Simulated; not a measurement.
## GaN (P6_3mc):Mg_Ga, thermodynamic levels from a 72-atom cell

Charge states of Mg_Ga in GaN (P6_3mc), set against the band edges. Model: a cell of 72 host atoms with 1 Ga taken out and 1 Mg put in.

Method: place-levels on r2SCAN runs: charge-transition levels and formation energies with image-charge correction and potential alignment at the atomic sites; PAW set soft_1.

**Measured values to reproduce.**

“Thermoelectric Properties of GaN with Carrier Concentration Modulation: An Experimental and Theoretical Investigation” (2020, arxiv:2008.11387) quotes from earlier work for GaN, wurtzite (bulk crystal): band gap (direct gap at Gamma, literature experimental value) 3.4 eV [Rounded literature gap quoted in passing in the theory part; sample, method and …].

### 1. The structure

The cell holds 72 atoms: 35 Ga, 36 N and 1 Mg. Its edges and angles: a = 9.550 Å, b = 9.550 Å, c = 10.368 Å, α = 90.0°, β = 90.0°, γ = 120.0°. It derives from GaN (space group P6_3mc). Nearest the centre at fractional (0.444, 0.556, 0.500): Mg34 at 0.00 Å, N11 at 1.95 Å, N43 at 1.95 Å, N35 at 1.95 Å, N40 at 1.95 Å, Ga9 at 3.18 Å, Ga13 at 3.18 Å, Ga41 at 3.18 Å.

Coordinates:

```xyz
72
Lattice="9.5498 0.0000 0.0000 -4.7749 8.2704 0.0000 0.0000 0.0000 10.3677" Properties=species:S:1:pos:R:3 pbc="T T T"
Ga    1.5916    0.9189    2.5873
Ga    0.0000    1.8379    5.1792
N     1.5916    0.9189    4.5405
N     0.0000    1.8379    1.9486
Ga    1.5916    0.9189    7.7711
Ga    0.0000    1.8379   10.3630
N     1.5916    0.9189    9.7243
N     0.0000    1.8379    7.1324
Ga    0.0000    3.6757    2.5873
Ga   -1.5916    4.5947    5.1792
N     0.0000    3.6757    4.5405
N    -1.5916    4.5947    1.9486
Ga    0.0000    3.6757    7.7711
Ga   -1.5916    4.5947   10.3630
N     0.0000    3.6757    9.7243
N    -1.5916    4.5947    7.1324
Ga   -1.5916    6.4325    2.5873
Ga   -3.1833    7.3515    5.1792
N    -1.5916    6.4325    4.5405
N    -3.1833    7.3515    1.9486
Ga   -1.5916    6.4325    7.7711
Ga   -3.1833    7.3515   10.3630
N    -1.5916    6.4325    9.7243
N    -3.1833    7.3515    7.1324
Ga    4.7749    0.9189    2.5873
Ga    3.1833    1.8379    5.1792
N     4.7749    0.9189    4.5405
N     3.1833    1.8379    1.9486
Ga    4.7749    0.9189    7.7711
Ga    3.1833    1.8379   10.3630
N     4.7749    0.9189    9.7243
N     3.1833    1.8379    7.1324
Ga    3.1833    3.6757    2.5873
Mg    1.5916    4.5947    5.1792
N     3.1833    3.6757    4.5405
N     1.5916    4.5947    1.9486
Ga    3.1833    3.6757    7.7711
Ga    1.5916    4.5947   10.3630
N     3.1833    3.6757    9.7243
N     1.5916    4.5947    7.1324
Ga    1.5916    6.4325    2.5873
Ga    0.0000    7.3515    5.1792
N     1.5916    6.4325    4.5405
N     0.0000    7.3515    1.9486
Ga    1.5916    6.4325    7.7711
Ga    0.0000    7.3515   10.3630
N     1.5916    6.4325    9.7243
N     0.0000    7.3515    7.1324
Ga    7.9582    0.9189    2.5873
Ga    6.3665    1.8379    5.1792
N     7.9582    0.9189    4.5405
N     6.3665    1.8379    1.9486
Ga    7.9582    0.9189    7.7711
Ga    6.3665    1.8379   10.3630
N     7.9582    0.9189    9.7243
N     6.3665    1.8379    7.1324
Ga    6.3665    3.6757    2.5873
Ga    4.7749    4.5947    5.1792
N     6.3665    3.6757    4.5405
N     4.7749    4.5947    1.9486
Ga    6.3665    3.6757    7.7711
Ga    4.7749    4.5947   10.3630
N     6.3665    3.6757    9.7243
N     4.7749    4.5947    7.1324
Ga    4.7749    6.4325    2.5873
Ga    3.1833    7.3515    5.1792
N     4.7749    6.4325    4.5405
N     3.1833    7.3515    1.9486
Ga    4.7749    6.4325    7.7711
Ga    3.1833    7.3515   10.3630
N     4.7749    6.4325    9.7243
N     3.1833    7.3515    7.1324
```

Screening for the image-charge correction: ε∞ = (5.83, 5.83, 6.02), ε0 = (10.10, 10.10, 11.19), computed on the host (DFPT, PBEsol, on the r2SCAN cell), and a cell off the functional's own equilibrium shifts the ionic part.

The cell's shortest repeat is 9.5 Å.

### 2. The runs of each charge state

Levels follow from differences of total energies between charge states, each relaxed by itself.

Random displacements of about 0.05 Å break the site symmetry at the start, so that the relaxation can reach a distorted minimum if there is one. Forces are taken at one point at (¼, ¼, ¼). The cell holds 1 electron more than the neutral one, with a uniform background that keeps it neutral on the whole.

The sampling was tested on the host first: at the k-points planned (1x1x1 shifted 0.25 0.25 0.25) its energy lies -0.023 eV an atom from the dense-mesh value, a large miss, so this sampling is coarse for the host.

One of the inputs; charge, spin and start change from state to state.

Input file qm1.relax/input.yaml:

```yaml
crystal:
  lattice:
    - [9.54981763, 0.0, 0.0]
    - [-4.77490882, 8.27038467, 0.0]
    - [0.0, 0.0, 10.36766323]
  atoms:
    - { symbol: Ga, position: [0.22222222, 0.11111111, 0.24955312] }
    - { symbol: Ga, position: [0.11111111, 0.22222222, 0.49955312] }
    - { symbol: "N", position: [0.22222222, 0.11111111, 0.43794688] }
    - { symbol: "N", position: [0.11111111, 0.22222222, 0.18794688] }
    - { symbol: Ga, position: [0.22222222, 0.11111111, 0.74955312] }
    - { symbol: Ga, position: [0.11111111, 0.22222222, 0.99955312] }
    - { symbol: "N", position: [0.22222222, 0.11111111, 0.93794688] }
    - { symbol: "N", position: [0.11111111, 0.22222222, 0.68794688] }
    - { symbol: Ga, position: [0.22222222, 0.44444444, 0.24955312] }
    - { symbol: Ga, position: [0.11111111, 0.55555556, 0.49955312] }
    - { symbol: "N", position: [0.22222222, 0.44444444, 0.43794688] }
    - { symbol: "N", position: [0.11111111, 0.55555556, 0.18794688] }
    - { symbol: Ga, position: [0.22222222, 0.44444444, 0.74955312] }
    - { symbol: Ga, position: [0.11111111, 0.55555556, 0.99955312] }
    - { symbol: "N", position: [0.22222222, 0.44444444, 0.93794688] }
    - { symbol: "N", position: [0.11111111, 0.55555556, 0.68794688] }
    - { symbol: Ga, position: [0.22222222, 0.77777778, 0.24955312] }
    - { symbol: Ga, position: [0.11111111, 0.88888889, 0.49955312] }
    - { symbol: "N", position: [0.22222222, 0.77777778, 0.43794688] }
    - { symbol: "N", position: [0.11111111, 0.88888889, 0.18794688] }
    - { symbol: Ga, position: [0.22222222, 0.77777778, 0.74955312] }
    - { symbol: Ga, position: [0.11111111, 0.88888889, 0.99955312] }
    - { symbol: "N", position: [0.22222222, 0.77777778, 0.93794688] }
    - { symbol: "N", position: [0.11111111, 0.88888889, 0.68794688] }
    - { symbol: Ga, position: [0.55555556, 0.11111111, 0.24955312] }
    - { symbol: Ga, position: [0.44444444, 0.22222222, 0.49955312] }
    - { symbol: "N", position: [0.55555556, 0.11111111, 0.43794688] }
    - { symbol: "N", position: [0.44444444, 0.22222222, 0.18794688] }
    - { symbol: Ga, position: [0.55555556, 0.11111111, 0.74955312] }
    - { symbol: Ga, position: [0.44444444, 0.22222222, 0.99955312] }
    - { symbol: "N", position: [0.55555556, 0.11111111, 0.93794688] }
    - { symbol: "N", position: [0.44444444, 0.22222222, 0.68794688] }
    - { symbol: Ga, position: [0.55555556, 0.44444444, 0.24955312] }
    - { symbol: Mg, position: [0.44444444, 0.55555556, 0.49955312] }
    - { symbol: "N", position: [0.55555556, 0.44444444, 0.43794688] }
    - { symbol: "N", position: [0.44444444, 0.55555556, 0.18794688] }
    - { symbol: Ga, position: [0.55555556, 0.44444444, 0.74955312] }
    - { symbol: Ga, position: [0.44444444, 0.55555556, 0.99955312] }
    - { symbol: "N", position: [0.55555556, 0.44444444, 0.93794688] }
    - { symbol: "N", position: [0.44444444, 0.55555556, 0.68794688] }
    - { symbol: Ga, position: [0.55555556, 0.77777778, 0.24955312] }
    - { symbol: Ga, position: [0.44444444, 0.88888889, 0.49955312] }
    - { symbol: "N", position: [0.55555556, 0.77777778, 0.43794688] }
    - { symbol: "N", position: [0.44444444, 0.88888889, 0.18794688] }
    - { symbol: Ga, position: [0.55555556, 0.77777778, 0.74955312] }
    - { symbol: Ga, position: [0.44444444, 0.88888889, 0.99955312] }
    - { symbol: "N", position: [0.55555556, 0.77777778, 0.93794688] }
    - { symbol: "N", position: [0.44444444, 0.88888889, 0.68794688] }
    - { symbol: Ga, position: [0.88888889, 0.11111111, 0.24955312] }
    - { symbol: Ga, position: [0.77777778, 0.22222222, 0.49955312] }
    - { symbol: "N", position: [0.88888889, 0.11111111, 0.43794688] }
    - { symbol: "N", position: [0.77777778, 0.22222222, 0.18794688] }
    - { symbol: Ga, position: [0.88888889, 0.11111111, 0.74955312] }
    - { symbol: Ga, position: [0.77777778, 0.22222222, 0.99955312] }
    - { symbol: "N", position: [0.88888889, 0.11111111, 0.93794688] }
    - { symbol: "N", position: [0.77777778, 0.22222222, 0.68794688] }
    - { symbol: Ga, position: [0.88888889, 0.44444444, 0.24955312] }
    - { symbol: Ga, position: [0.77777778, 0.55555556, 0.49955312] }
    - { symbol: "N", position: [0.88888889, 0.44444444, 0.43794688] }
    - { symbol: "N", position: [0.77777778, 0.55555556, 0.18794688] }
    - { symbol: Ga, position: [0.88888889, 0.44444444, 0.74955312] }
    - { symbol: Ga, position: [0.77777778, 0.55555556, 0.99955312] }
    - { symbol: "N", position: [0.88888889, 0.44444444, 0.93794688] }
    - { symbol: "N", position: [0.77777778, 0.55555556, 0.68794688] }
    - { symbol: Ga, position: [0.88888889, 0.77777778, 0.24955312] }
    - { symbol: Ga, position: [0.77777778, 0.88888889, 0.49955312] }
    - { symbol: "N", position: [0.88888889, 0.77777778, 0.43794688] }
    - { symbol: "N", position: [0.77777778, 0.88888889, 0.18794688] }
    - { symbol: Ga, position: [0.88888889, 0.77777778, 0.74955312] }
    - { symbol: Ga, position: [0.77777778, 0.88888889, 0.99955312] }
    - { symbol: "N", position: [0.88888889, 0.77777778, 0.93794688] }
    - { symbol: "N", position: [0.77777778, 0.88888889, 0.68794688] }
  host:
    repeats: [3, 3, 2]
    atoms:
      - { symbol: Ga, position: [0.66666667, 0.33333333, 0.49910624] }
      - { symbol: Ga, position: [0.33333333, 0.66666667, 0.99910624] }
      - { symbol: "N", position: [0.66666667, 0.33333333, 0.87589376] }
      - { symbol: "N", position: [0.33333333, 0.66666667, 0.37589376] }
total_charge: -1
basis:
  ecutwfc: 500
  xc_grid: 2
hamiltonian:
  xc: r2scan
  pseudopotentials: { kind: paw, paw: { folder: soft_1 } }
kpoints:
  mp_grid: { grid: [1, 1, 1], shift: [0.25, 0.25, 0.25] }
scf:
  occupations: { method: fixed }
  max_iter: 60
output:
  forces: true
  charged_corrections:
    epsilon: [5.83, 5.83, 6.02]
    static_epsilon: [10.1, 10.1, 11.19]
    defect_position: [0.444444, 0.555556, 0.499553]
relax:
  f_tol: 0.02
  max_steps: 80
  random_displacement: { amplitude: 0.05, seed: 2150 }
checkpoint:
  write: "../qm1.relax.run"
  compress: false
  write_wavefunctions: true
  write_every: 100000
```

On the command line:

```console
> dft run input.yaml --threads 8 --pin off --max-ram 15073MiB --backend cpu --events-out ev --progress --plain --runs-dir out
```

Defect states can disperse in a cell of this size, so the energy is taken again at a 2×2×2 shifted mesh, on the relaxed structure.

The run of this state that the levels use, under r2SCAN:

Input file qm1.point/input.yaml:

```yaml
crystal:
  checkpoint: "../qm1.relax.run"
  host: checkpoint
total_charge: -1
basis:
  ecutwfc: 500
  xc_grid: 2
hamiltonian:
  xc: r2scan
  pseudopotentials: { kind: paw, paw: { folder: soft_1 } }
kpoints:
  mp_grid: { grid: [2, 2, 2], shift: [0.5, 0.5, 0.5] }
scf:
  occupations: { method: fermi_dirac, width: 0.01 }
  max_iter: 60
output:
  forces: true
  eigenvalues: true
  charged_corrections:
    epsilon: [5.83, 5.83, 6.02]
    static_epsilon: [10.1, 10.1, 11.19]
    defect_position: [0.444444, 0.555556, 0.499553]
  eigenstates: { localisation: true }
  populations: true
  band_densities: [{ bands: [v1, v1] }, { bands: [c1, c1] }]
  write_density: true
  write_potential: true
  volumetric_format: npy
checkpoint:
  read: "../qm1.relax.run"
  write: "../qm1.point.run"
  compress: false
  write_wavefunctions: false
  write_every: 100000
```

Relaxations under r2SCAN at one point at (¼, ¼, ¼); times on 8 threads of Arm Neoverse V1, shared host:

```tsv
charge	moment (μB)	occupations	outcome	steps	largest displacement against the far atoms (Å)	time
−1	0	fixed	converged	7	0.08	2.2 min
0	1	fixed	converged	6	0.11	4.9 min
+1	0	fixed	not converged	-	-	71 s
+1	0	fermi-dirac	converged	6	0.10	2.2 min
+1	2	fixed	converged	6	0.10	4.7 min
```

Single points under r2SCAN at a 2×2×2 shifted mesh; times on 8 threads of Arm Neoverse V1, shared host:

```tsv
charge	moment (μB)	occupations	outcome	time
−1	0	fermi-dirac	converged	1.9 min
0	1	fermi-dirac	converged	8.6 min
+1	0	fermi-dirac	converged	2.6 min
+1	2	fermi-dirac	converged	7.2 min
```

Distances (Å) from Mg34 to the nearest atoms after relaxation with r2SCAN:

```tsv
charge	moment (μB)	1.	2.	3.	4.	5.	6.
−1	0	N 2.02	N 2.03	N 2.03	N 2.04	Ga 3.16	Ga 3.16
0	1	N 2.03	N 2.03	N 2.03	N 2.06	Ga 3.17	Ga 3.17
+1	0	N 2.03	N 2.03	N 2.04	N 2.06	Ga 3.17	Ga 3.17
+1	2	N 2.03	N 2.04	N 2.05	N 2.06	Ga 3.17	Ga 3.17
```

(Continued in part 2 of 2.)

[Logs are printed without paths, hosts, clocks, repeated set-up lines and the standing remarks that a program may print on its own settings, such as how far it seeks lower states.]

[Hosts, paths, dates, database ids (printed as entryN), source tags and the programs' standing remarks are cut or masked in the printed files.]

[Where a table of states has a column of steps, it counts the stored structures, which are thinned; the runs took as many ionic steps or more.]

[A defect's name tells the site on which it was built; relaxed atoms can leave that site.]

[For some hosts the program warned that the k-mesh of the response run may be too coarse for force constants and the static dielectric constant; such warnings are not shown here.]
